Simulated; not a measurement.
# NMR shift of metallic TiSb2 from a Zeeman field

Wanted: spin susceptibility and spin part of the Knight shift of TiSb2, from the response to a Zeeman field.

Main program and level: unnamed code; DFT, PBE, plane-wave PAW, default files (PAW set soft_2), collinear spin, scalar-relativistic.

## 1. Starting point

Symmetry: I4/mcm, No. 140, tetragonal system. The conventional cell has a = 6.660 Å, b = 6.660 Å, c = 5.818 Å, α = 90.00°, β = 90.00°, γ = 90.00°. Sb has 1 Sb at 2.85 Å and 4 Ti at 2.92 Å nearest. Ti has 2 Ti at 2.91 Å and 8 Sb at 2.92 Å nearest. Farther neighbours are not listed.

The cell is an entry of the Crystallography Open Database; it need not be the form that is stable at ambient conditions.

## 2. Applying a field to the spins

A field acting on the spins alone polarises the electrons at the Fermi level, and through exchange the cores. The spin density that this leaves at a nucleus gives the contact field (2μ₀/3) μB ρ_s, and its ratio to B is the isotropic contact shift K; the spin-dipolar anisotropy is not included. The field, 300 T, is far above laboratory fields so that the moment stands clear of numerical noise; it splits the spins by 35 meV, against a smearing of 70 meV. The net moment comes from states near the Fermi level, so the mesh must be dense.

The input, input.yaml:

```yaml
crystal:
  lattice:
    - [-3.33, 3.33, 2.909]
    - [3.33, -3.33, 2.909]
    - [3.33, 3.33, -2.909]
  atoms:
    - { symbol: Sb, position: [0.84844, 0.65156, 0.5] }
    - { symbol: Sb, position: [0.34844, 0.84844, 0.19688] }
    - { symbol: Sb, position: [0.15156, 0.34844, 0.5] }
    - { symbol: Sb, position: [0.65156, 0.15156, 0.80312] }
    - { symbol: Ti, position: [0.75, 0.75, 0.0] }
    - { symbol: Ti, position: [0.25, 0.25, 0.0] }
kpoints:
  mp_grid: { grid: [8, 8, 8] }
scf:
  lower_state_search: "off"
  occupations: { method: fermi_dirac, width: 0.07 }
  convergence: { dr2_threshold: 1.0e-10 }
hamiltonian:
  xc: pbe
output:
  efg:
    contact_densities: true
    quadrupole_moments_barn: { Sb: -0.543, Ti: 0.302 }
  forces: false
  dos: { de: 0.02 }
  write_density: true
  write_potential: true
  elf: true
  volumetric_format: npy
magnetization:
  spin_polarized: true
  magnetic_field: 300
```

The run is started by

```sh
> dft run input.yaml --threads 4 --pin off --max-ram 8192MiB --backend cpu --events-out ev --progress --plain --runs-dir out
```

Numbers of over 12 decimals in the logs are rounded to 6 here.

What it wrote:

```text
[a pick of lines, long numbers rounded; other set-up, energy and force rows are left out]
Functional definition: PBE
Basis set: ecut = 420 eV, 2513 PW (Γ)
Symmetry: 16 space group operations
k-points: 59 of 512
SCF iter   1: F=—  HF=-30945.551644 eV  |F-HF|=—  |Δ(HF+E_count)|=         —  Δρ=6.29e-2 (↑6.29e-2 ↓6.14e-2)  dr2=5.24e1  dr2_m=8.22e-4  M=0.073 μB ∫|m|=0.073 μB  β_m=1.00  ethr=3.10e-3  ⟨swp⟩=7.4  Hψ=26103  notcnv=0
preconditioner: auto → Kerker (q_TF=auto, 2.540 Å⁻¹)  [metal: Δε(μ)=0.009 eV  Ē_g=18.767 eV  σ=0.070 eV  W_gap=0.03  n_scr=42 (ndim 8)  ℏωp=27.0 eV  f_vac=0.000  D(μ)=4.21/eV (n_scr^D=34)]
SCF iter   2: F=—  HF=-30940.786121 eV  |F-HF|=—  |Δ(HF+E_count)|=    4.77e0  Δρ=1.79e-2 (↑1.79e-2 ↓1.78e-2)  dr2=4.11e0  dr2_m=9.15e-5  M=0.045 μB ∫|m|=0.045 μB  β_m=0.30  ethr=3.10e-3  ⟨swp⟩=3.4  Hψ=13819  notcnv=0  defer=16
SCF iter   3: F=—  HF=-30940.252208 eV  |F-HF|=—  |Δ(HF+E_count)|=   5.34e-1  Δρ=1.33e-2 (↑1.33e-2 ↓1.32e-2)  dr2=2.27e0  dr2_m=7.31e-5  M=0.040 μB ∫|m|=0.041 μB  β_m=0.30  ethr=3.10e-3  ⟨swp⟩=2.1  Hψ=7832  notcnv=0  defer=11
SCF iter   4: F=—  HF=-30934.172050 eV  |F-HF|=—  |Δ(HF+E_count)|=    6.08e0  Δρ=6.15e-2 (↑6.15e-2 ↓4.40e-2)  dr2=1.02e0  dr2_m=3.19e0  M=6.527 μB ∫|m|=6.527 μB  ethr=2.71e-3  ⟨swp⟩=3.1  Hψ=13201  notcnv=0  defer=11
SCF iter   5: F=—  HF=-30938.527201 eV  |F-HF|=—  |Δ(HF+E_count)|=         —  Δρ=3.03e-2 (↑3.00e-2 ↓3.03e-2)  dr2=1.07e-1  dr2_m=1.04e0  M=1.914 μB ∫|m|=2.153 μB  β_m=0.30  ethr=1.22e-3  ⟨swp⟩=2.4  Hψ=8688  notcnv=0  defer=160
SCF iter   6: F=—  HF=-30938.874509 eV  |F-HF|=—  |Δ(HF+E_count)|=   3.47e-1  Δρ=2.59e-2 (↑2.59e-2 ↓2.47e-2)  dr2=5.98e-2  dr2_m=7.42e-1  M=1.468 μB ∫|m|=1.747 μB  β_m=0.30  ethr=1.28e-4  ⟨swp⟩=2.2  Hψ=7945  notcnv=0  defer=161
SCF iter   7: F=—  HF=-30939.106524 eV  |F-HF|=—  |Δ(HF+E_count)|=   2.32e-1  Δρ=2.13e-2 (↑2.06e-2 ↓2.13e-2)  dr2=1.04e-2  dr2_m=5.18e-1  M=1.119 μB ∫|m|=1.435 μB  β_m=0.30  ethr=7.12e-5  ⟨swp⟩=2.7  Hψ=10246  notcnv=0  defer=161
SCF iter   8: F=—  HF=-30939.275220 eV  |F-HF|=—  |Δ(HF+E_count)|=   1.69e-1  Δρ=1.78e-2 (↑1.77e-2 ↓1.78e-2)  dr2=9.06e-3  dr2_m=3.72e-1  M=0.834 μB ∫|m|=1.178 μB  β_m=0.30  ethr=1.24e-5  ⟨swp⟩=2.0  Hψ=7572  notcnv=0  defer=155
SCF iter   9: F=—  HF=-30939.394415 eV  |F-HF|=—  |Δ(HF+E_count)|=   1.19e-1  Δρ=1.55e-2 (↑1.55e-2 ↓1.41e-2)  dr2=1.23e-2  dr2_m=2.57e-1  M=0.630 μB ∫|m|=0.986 μB  β_m=0.30  ethr=1.08e-5  ⟨swp⟩=2.0  Hψ=11681  notcnv=0  defer=147
SCF iter  10: F=—  HF=-30939.469568 eV  |F-HF|=—  |Δ(HF+E_count)|=   7.52e-2  Δρ=1.27e-2 (↑1.22e-2 ↓1.27e-2)  dr2=3.64e-3  dr2_m=1.83e-1  M=0.456 μB ∫|m|=0.808 μB  β_m=0.30  ethr=1.08e-5  ⟨swp⟩=2.1  Hψ=11129  notcnv=0  defer=137
[...]
SCF iter  12: F=—  HF=-30939.624677 eV  |F-HF|=—  |Δ(HF+E_count)|=   1.01e-1  Δρ=2.99e-3 (↑2.11e-3 ↓2.99e-3)  dr2=2.39e-3  dr2_m=7.64e-3  M=0.088 μB ∫|m|=0.229 μB  β_m=0.62  ethr=2.95e-6  ⟨swp⟩=3.0  Hψ=13083  notcnv=0  defer=108
SCF iter  13: F=—  HF=-30939.631324 eV  |F-HF|=—  |Δ(HF+E_count)|=   6.65e-3  Δρ=7.42e-4 (↑7.42e-4 ↓7.14e-4)  dr2=7.29e-4  dr2_m=5.15e-4  M=0.026 μB ∫|m|=0.066 μB  β_m=0.70  ethr=2.84e-6  ⟨swp⟩=2.1  Hψ=12011  notcnv=0  defer=43
SCF iter  14: F=—  HF=-30939.632329 eV  |F-HF|=—  |Δ(HF+E_count)|=         —  Δρ=2.39e-4 (↑2.39e-4 ↓1.79e-4)  dr2=2.11e-5  dr2_m=5.02e-5  M=0.025 μB ∫|m|=0.025 μB  β_m=0.70  ethr=8.68e-7  ⟨swp⟩=8.5  Hψ=18396  notcnv=0  defer=2
SCF iter  15: F=—  HF=-30939.632357 eV  |F-HF|=—  |Δ(HF+E_count)|=   2.84e-5  Δρ=1.38e-4 (↑7.87e-5 ↓1.38e-4)  dr2=9.82e-6  dr2_m=1.31e-5  M=0.027 μB ∫|m|=0.027 μB  β_m=0.85  ethr=2.52e-8  ⟨swp⟩=2.0  Hψ=11816  notcnv=0
SCF iter  16: F=—  HF=-30939.632367 eV  |F-HF|=—  |Δ(HF+E_count)|=   9.59e-6  Δρ=9.14e-5 (↑9.14e-5 ↓2.01e-5)  dr2=1.91e-5  dr2_m=2.70e-6  M=0.029 μB ∫|m|=0.029 μB  β_m=0.90  ethr=1.17e-8  ⟨swp⟩=2.0  Hψ=11115  notcnv=0
[...]
SCF iter  21: F=-30939.632368 eV  HF=-30939.632368 eV  |F-HF|=7.28e-12  |Δ(HF+E_count)|=  7.28e-12  Δρ=2.11e-8 (↑2.11e-8 ↓1.47e-8)  dr2=1.39e-12  dr2_m=1.40e-13  M=0.030 μB ∫|m|=0.030 μB  ethr=1.00e-12  ⟨swp⟩=1.0  Hψ=12501  notcnv=0
SCF converged after 21 iterations
Magnetization: 0.0299 μB (42.0150 up, 41.9850 down)
Absolute magnetization: 0.0304 μB (∫|ρ↑−ρ↓|, with the PAW one-centre terms)
Per-site moments (μB) at R_I (Å): [(0.000766135, 1.177681), (0.000766135, 1.177681), (0.000766135, 1.177681), (0.000766135, 1.177681), (0.00973922, 1.199962), (0.00973922, 1.199962)]
Free energy (F): -30939.632368 eV
Fermi energy:    13.645189 eV
--- PAW observables at the nuclei: V_zz in 10²¹ V/m², potentials from the cell's mean, atoms counted from 1 ---
  atom   1  Sb V_zz =   -18.228773   η = 0.3384   by run symmetry: allowed   C_q = +239.3380 MHz
            electrostatic potential = -8413.661301 V   contact ρ = 1350082.069900 e/Å³   contact ρ_s (e/Å³): all electrons -0.004778, valence -0.004102
  atom   2  Sb V_zz =   -18.228773   η = 0.3384   by run symmetry: allowed   C_q = +239.3380 MHz
            electrostatic potential = -8413.661301 V   contact ρ = 1350082.069900 e/Å³   contact ρ_s (e/Å³): all electrons -0.004778, valence -0.004102
  atom   3  Sb V_zz =   -18.228773   η = 0.3384   by run symmetry: allowed   C_q = +239.3380 MHz
            electrostatic potential = -8413.661301 V   contact ρ = 1350082.069900 e/Å³   contact ρ_s (e/Å³): all electrons -0.004778, valence -0.004102
  atom   4  Sb V_zz =   -18.228773   η = 0.3384   by run symmetry: allowed   C_q = +239.3380 MHz
            electrostatic potential = -8413.661301 V   contact ρ = 1350082.069900 e/Å³   contact ρ_s (e/Å³): all electrons -0.004778, valence -0.004102
  atom   5  Ti V_zz =    -2.376306   η = 0.0000   by run symmetry: allowed   C_q = -17.3526 MHz
            electrostatic potential = -2533.099234 V   contact ρ = 56780.570399 e/Å³   contact ρ_s (e/Å³): all electrons -0.002334, valence +0.014466
  atom   6  Ti V_zz =    -2.376306   η = 0.0000   by run symmetry: allowed   C_q = -17.3526 MHz
            electrostatic potential = -2533.099234 V   contact ρ = 56780.570399 e/Å³   contact ρ_s (e/Å³): all electrons -0.002334, valence +0.014466
--- Band table (eV; the first three rows and the last of 118) ---
  k-point 0 ↑: bands = ["-43.3566", "-43.3155", "-19.7580", "-19.6845", "-19.6845", "-19.6419", "-19.6419", "-19.3964", "-15.4830", "-15.4770", "-15.4283", "-15.3832", "-15.3816", "-15.3816", "-15.3782", "-15.3782", "-15.3580", "-15.3327", "-15.3273", "-15.3273", "-15.3236", "-15.3236", "-15.3228", "-15.3191", "-15.3134", "-15.2951", "-15.2740", "-15.2740", "0.9109", "4.8961", "5.8589", "5.8589", "8.8772", "9.6192", "9.6192", "9.9759", "10.1045", "10.7024", "10.7024", "11.1678", "12.0534", "12.7916", "14.0379", "14.4628", "15.1150", "15.1150", "15.4007", "15.4007", "15.5410", "16.0881", "17.3948"]
  k-point 1 ↑: bands = ["-43.3566", "-43.3155", "-19.7582", "-19.6850", "-19.6843", "-19.6422", "-19.6417", "-19.3966", "-15.4838", "-15.4778", "-15.4308", "-15.3903", "-15.3807", "-15.3804", "-15.3786", "-15.3692", "-15.3562", "-15.3344", "-15.3282", "-15.3267", "-15.3260", "-15.3218", "-15.3201", "-15.3187", "-15.3128", "-15.2977", "-15.2742", "-15.2726", "1.0113", "4.7845", "5.5643", "5.8729", "9.0384", "9.2622", "9.6617", "9.7260", "10.5098", "10.9207", "11.1522", "11.2028", "11.9479", "12.6954", "14.2721", "14.6112", "14.9735", "15.2401", "15.3040", "15.4055", "15.6154", "16.0667", "17.0815"]
  k-point 2 ↑: bands = ["-43.3566", "-43.3155", "-19.7587", "-19.6862", "-19.6838", "-19.6431", "-19.6414", "-19.3969", "-15.4864", "-15.4786", "-15.4367", "-15.3954", "-15.3794", "-15.3790", "-15.3789", "-15.3598", "-15.3516", "-15.3379", "-15.3306", "-15.3277", "-15.3249", "-15.3199", "-15.3168", "-15.3150", "-15.3116", "-15.3032", "-15.2747", "-15.2708", "1.3026", "4.4497", "4.9392", "5.9072", "9.1424", "9.2975", "9.7791", "9.8483", "10.1412", "11.1190", "11.6883", "11.8777", "11.9670", "12.4908", "14.3499", "14.7037", "15.0807", "15.3648", "15.4878", "15.4906", "15.8019", "16.1585", "16.6783"]
  k-point 58 ↓: bands = ["-43.3131", "-43.2721", "-19.7178", "-19.6431", "-19.6431", "-19.5998", "-19.5998", "-19.3552", "-15.4579", "-15.4516", "-15.4165", "-15.3908", "-15.3360", "-15.3360", "-15.3209", "-15.3209", "-15.3043", "-15.3043", "-15.3029", "-15.2897", "-15.2878", "-15.2878", "-15.2715", "-15.2711", "-15.2706", "-15.2661", "-15.2426", "-15.2426", "3.2093", "4.0516", "4.0516", "4.0873", "7.5714", "7.9508", "10.4819", "10.4819", "11.2223", "11.7383", "12.8857", "13.1907", "13.2750", "14.2494", "14.2494", "14.3307", "14.4659", "15.6186", "15.6186", "15.9726", "15.9726", "16.2458", "17.1524"]
```

Run time: 32 s. Hardware: 4 threads of Arm Neoverse V1, shared host; peak memory 0.91 GiB.

The moment is 0.0299 μB a cell, a spin susceptibility of 9.29 × 10⁻⁶ emu per mole of atoms. With 7.769 T for 1 e/Å³:

```csv
site,nucleus,contact shift (ppm),from valence states,rest (mostly cores)
Sb,121Sb,-124,-106,-17
Ti,47Ti,-60,375,-435
```

The split depends on the files: semicore shells that they treat as valence count in the first part.

## 3. Is the response linear?

The shift is a ratio that holds only while the moment grows in step with the field, so the field is doubled.

Edit input.yaml of step 2 so:

```diff
@@ -25,9 +25,4 @@
   forces: false
-  dos: { de: 0.02 }
-  write_density: true
-  write_potential: true
-  elf: true
-  volumetric_format: npy
 magnetization:
   spin_polarized: true
-  magnetic_field: 300
+  magnetic_field: 600
```

What it wrote:

```text
[a pick of lines, long numbers rounded; other set-up, energy and force rows are left out]
[...]
Basis set: ecut = 420 eV, 2513 PW (Γ)
Symmetry: 16 space group operations
k-points: 59 of 512
[...]
SCF converged after 21 iterations
Magnetization: 0.0598 μB (42.0299 up, 41.9701 down)
Absolute magnetization: 0.0606 μB (∫|ρ↑−ρ↓|, with the PAW one-centre terms)
Per-site moments (μB) at R_I (Å): [(0.0015312, 1.177681), (0.0015312, 1.177681), (0.0015312, 1.177681), (0.0015312, 1.177681), (0.019426, 1.199962), (0.019426, 1.199962)]
Free energy (F): -30939.633147 eV
Fermi energy:    13.642360 eV
[...]
atom   1  Sb V_zz =   -18.229895   η = 0.3386   by run symmetry: allowed   C_q = +239.3527 MHz
[...]
atom   2  Sb V_zz =   -18.229895   η = 0.3386   by run symmetry: allowed   C_q = +239.3527 MHz
[...]
atom   3  Sb V_zz =   -18.229895   η = 0.3386   by run symmetry: allowed   C_q = +239.3527 MHz
[...]
atom   4  Sb V_zz =   -18.229895   η = 0.3386   by run symmetry: allowed   C_q = +239.3527 MHz
[...]
atom   5  Ti V_zz =    -2.376473   η = 0.0000   by run symmetry: allowed   C_q = -17.3538 MHz
[...]
atom   6  Ti V_zz =    -2.376473   η = 0.0000   by run symmetry: allowed   C_q = -17.3538 MHz
[...]
```

Elapsed: 27 s, on 4 threads; peak memory 0.86 GiB; 1.7 min of CPU time.

The moment goes from 0.0299 to 0.0598 μB, a factor of 2.00, and the shift of Sb from -124 to -127 ppm. The response is linear on all sites, to 3 % of the larger of shift and valence part or 3 ppm; the largest move is -3 ppm, on Sb.

## 4. How settled the numbers are

Each row names what differs in the settings from the first run, the PAW files staying the same unless named (PBE, default files (PAW set soft_2), mesh 8×8×8, fermi dirac smearing of 0.07 eV, cutoff 420 eV, 300 T). Shifts in ppm; times on 4 threads of Arm Neoverse V1, shared host.

```csv
run,time,χ_s (10⁻⁶ emu/mol),Sb,Ti
first run,32 s,9.29,-124,-60
LDA,26 s,8.93,41,-59
mesh 6×6×6,14 s,14.5,-177,-191
volume × 1.040,30 s,10.1,-58,-70
```

## 5. What came out

| Quantity | Value |
| --- | --- |
| 121Sb contact shift | -124 ppm |
| 47Ti contact shift | -60 ppm |
| spin susceptibility | 9.29 × 10⁻⁶ emu per mole of atoms |

**Reading.** The spin part of the Knight shift is -124 ppm on Sb and -60 ppm on Ti in the first run. For its size, with shifts under 60 ppm counted as 60, Ti moves most with the settings. No row of the table has a finer mesh on this cell, so the value may still hold a sampling error; the coarser mesh 6×6×6 differs by -130 ppm on Ti. Another functional changes the shift of Ti by +1 ppm (LDA). Over the rows of this table on the first cell the shift spans -177 to 41 ppm on Sb and -191 to -59 ppm on Ti. On Sb the runs differ even in sign. On Ti the cores give a negative part that outweighs the valence part, as is usual where d states carry the induced moment. 1 further run of this session (failed, refused or on trial settings) is not shown. The orbital shift is left out; on d- and f-block metals such as Ti it can be large. Spin-orbit coupling is missing.

[Logs are printed without paths, hosts, clocks, repeated set-up lines and the standing remarks that a program may print on its own settings, such as how far it seeks lower states.]

[Hosts, paths, dates, database ids (printed as entryN), source tags and the programs' standing remarks are cut or masked in the printed files.]
